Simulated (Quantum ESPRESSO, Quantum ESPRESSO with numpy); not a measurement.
# AlAs under biaxial strain, [001] free, part 4 of 4

How do the gap, the valleys and the masses of AlAs change in a film strained to its substrate, grown along [001]? The cell was relaxed beforehand at this level; its volume lies 3.6 % over that of the starting entry.

Quantum ESPRESSO 7.5; DFT PBE, scalar-relativistic, plane waves, PseudoDojo norm-conserving pseudopotentials, table sr-pbe-0.4.1-standard.

So far, gap (eV): step 4 (band edges, strain +0 %) 1.49; step 12 (strain 0.01) 1.39; step 14 (strain -0.015) 1.37; step 16 (strain 0.015) 1.34; step 18 (strain -0.02) 1.33.

### Step 20. Band edges, strain +2 %

bands.in

```
&control
  verbosity = 'high'
   calculation = 'bands'
   prefix = 'x'
   outdir = './tmp'
   pseudo_dir = './pseudo'
/
&system
  nbnd = 17
   ibrav = 0
   nat = 2
   ntyp = 2
   ecutwfc = 84.0
   occupations = 'smearing'
   smearing = 'gaussian'
   degauss = 0.001
/
&electrons
  diago_full_acc = .true.
  diago_thr_init = 1.0d-9
   conv_thr = 1.0d-10
   mixing_beta = 0.7
   electron_maxstep = 100
/
ATOMIC_SPECIES
 Al     26.9815  Al.upf
 As     74.9216  As.upf
CELL_PARAMETERS angstrom
     0.000000000    2.921008606    2.809826896
     2.921008606    0.000000000    2.809826896
     2.921008606    2.921008606    0.000000000
ATOMIC_POSITIONS crystal
 Al     0.000000000   0.000000000   0.000000000
 As     0.750000000   0.750000000   0.750000000
K_POINTS crystal
 265
   0.000000000  0.500000000  0.500000000 1
   0.000000000  0.518595718  0.518595718 1
   0.018595718  0.500000000  0.518595718 1
   0.017887914  0.517887914  0.500000000 1
   0.013149159  0.513149159  0.526298317 1
  -0.013149159  0.513149159  0.500000000 1
   0.012648665  0.525797824  0.513149159 1
  -0.012648665  0.500500494  0.513149159 1
      [... 257 more points cut here ...]
```

Run with:

```sh
OMP_NUM_THREADS=1 mpirun -n 4 pw.x -nk 4 -in bands.in > bands.out
```

The program printed:

```text
[banner, memory and clock lines left out]
Program PWSCF v.7.5

     Atomic positions and unit cell read from directory:
     ./tmp/x.save/

     Message from routine setup:
     using ibrav=0 with symmetry is DISCOURAGED, use correct ibrav instead

     G-vector sticks info

     bravais-lattice index     =            0
     lattice parameter (alat)  =       7.6592  a.u.
     unit-cell volume          =     323.5727 (a.u.)^3
     number of atoms/cell      =            2
     number of atomic types    =            2
     number of electrons       =        18.00
[...]
k = 0.7196-0.0000 0.0000 (  4200 PWs)   bands (ev):

   -28.5453 -28.5402 -28.5380 -28.5375 -28.5285  -3.9158   0.6066   3.9452
[...]
18.6105

          k = 0.6938 0.0258-0.0000 (  4212 PWs)   bands (ev):

[...]
18.6853

          k = 0.6938 0.0000 0.0258 (  4204 PWs)   bands (ev):

[...]
18.4534

     [... levels at further points cut ...]
          k = 0.0288-0.0288-0.0298 (  4213 PWs)   bands (ev):

   -28.5465 -28.5397 -28.5397 -28.5374 -28.5288  -5.6438   5.6348   5.8285
     5.9670   7.7140  10.0771  10.1673  10.1680  14.4136  14.5967  15.0256
    16.8975

     XML data file, pseudopotentials, collected wavefunctions
```

It took 51 s on 4 MPI ranks of Arm Neoverse V2, shared host; peak memory 0.14 GiB; 3.4 min of CPU time.

Principal masses from central differences at 0.008 and 0.03 1/Å; none where several bands meet, where no mass tensor could be fitted or where the gap at the point is too small for a parabola; 0.04 and 0.08 1/Å away from Γ, extrapolated to zero step, since the plane-wave count jumps with k; further search points (duplicates, points on the flank of a listed extremum, points without a mass tensor) are left out. Band extrema:

```
      band        point   k1   k2   k3  valleys in the zone  degeneracy  E - E_VBM (eV)  direct gap there (eV)  m1 (m_e)  m2 (m_e)  m3 (m_e)  DOS mass of one valley (m_e)  conductivity mass (m_e)  non-parabolicity (1/eV)
conduction  (0,0.5,0.5)    0  0.5  0.5                    2           1           1.472                  3.553     0.235     0.242     0.898                         0.371                    0.316                        -
conduction  (0.5,0.5,0)  0.5  0.5    0                    1           1           1.298                  3.626     0.261     0.261      1.04                         0.413                    0.347                        -
conduction            Γ    0    0    0                    1           1           1.485                  1.485    0.0929    0.0963    0.0963                        0.0952                   0.0952                     0.73
   valence            Γ    0    0    0                    1           1               0                  1.485     0.097     0.477     0.477                         0.281                    0.207                      5.5
```

The gap is 1.298 eV, -197 meV against the first member of the series.

### Step 21. The series

This step: DFT PBE, scalar-relativistic, plane waves, PseudoDojo norm-conserving pseudopotentials, table sr-pbe-0.4.1-standard (Quantum ESPRESSO with numpy post-processing).

In-plane strain imposed, axis 001 free. Series, by row:

```
imposed strain  strain of the first free axis  strain of the second free axis  pressure (GPa)  volume (Å³/atom)  gap (eV)  VBM          CBM  electron conductivity mass (m_e)  hole conductivity mass (m_e)  next valence level below the top (eV)  next conduction valley above the bottom (eV)
         -0.02                        0.01861                               -            1.54             22.98     1.331    Γ  (0,0.5,0.5)                             0.325                         0.561                                      -                                        0.1903
        -0.015                        0.01412                               -            1.14             23.11     1.373    Γ  (0,0.5,0.5)                             0.324                         0.584                                      -                                        0.1419
         -0.01                        0.00953                               -            0.75             23.24     1.414    Γ  (0,0.5,0.5)                             0.323                         0.613                                 0.0982                                        0.0941
        -0.005                        0.00491                               -            0.37             23.36     1.455    Γ  (0,0.5,0.5)                             0.322                         0.632                                 0.0489                                        0.0472
             0                        1.70e-4                               -            0.01             23.49     1.495    Γ  (0,0.5,0.5)                             0.321                         0.598                                      -                                         0.275
         0.005                       -0.00448                               -           -0.34             23.61     1.444    Γ  (0.5,0.5,0)                             0.327                             -                                 0.0451                                        0.0441
          0.01                       -0.00923                               -           -0.68             23.74     1.394    Γ  (0.5,0.5,0)                             0.333                             -                                 0.0897                                        0.0883
         0.015                       -0.01412                               -           -1.01             23.85     1.344    Γ  (0.5,0.5,0)                              0.34                         0.212                                      -                                        0.1322
          0.02                       -0.01882                               -           -1.34             23.97     1.298    Γ  (0.5,0.5,0)                             0.347                         0.207                                      -                                        0.1742
```

### Step 22. Outcome

```yaml
strain_minus_2: gap 1.331 eV, electron conductivity mass 0.325 mₑ
strain_minus_1p5: gap 1.373 eV, electron conductivity mass 0.324 mₑ
strain_minus_1: gap 1.414 eV, electron conductivity mass 0.323 mₑ
strain_minus_0p5: gap 1.455 eV, electron conductivity mass 0.322 mₑ
strain_plus_0: gap 1.495 eV, electron conductivity mass 0.321 mₑ
strain_plus_0p5: gap 1.444 eV, electron conductivity mass 0.327 mₑ
strain_plus_1: gap 1.394 eV, electron conductivity mass 0.333 mₑ
strain_plus_1p5: gap 1.344 eV, electron conductivity mass 0.34 mₑ
strain_plus_2: gap 1.298 eV, electron conductivity mass 0.347 mₑ
```

**Reading.** Under compression the gap changes by -82 meV for each per cent of compression (line through 5 points, worst residual 1 meV). Under tension the gap changes by -99 meV for each per cent of tension (line through 5 points, worst residual 2 meV). At small strain the free axis responds with -0.94 times the imposed strain, which is −2C12/C11 in a cubic crystal. The strain splits the valence top: the next level lies 98 meV below it at -1 % and 90 meV below it at +1 %. Without spin–orbit coupling, spacings that are not well above its splitting, and the hole masses, are not those of the real crystal. The structure type is kept, and no dislocations or phase changes relieve the strain. The electron mass in the table averages three directions; which valleys are lowest decides the masses in and across the plane. Masses in the series are curvatures where the edge is a single band and thermal averages where it is degenerate or crowded, so they are not all alike in kind. Semilocal functionals usually give gaps that are too small, and light masses that are too light along with them. Spin–orbit coupling is left out, which can shift and split bands of the heavier elements.

[Launcher and loader lines and one remark on files are left out of these logs.]

[Logs are printed without paths, hosts, clocks, repeated set-up lines and the standing remarks that a program may print on its own settings, such as how far it seeks lower states.]

[Hosts, paths, dates, database ids (printed as entryN), source tags and the programs' standing remarks are cut or masked in the printed files.]
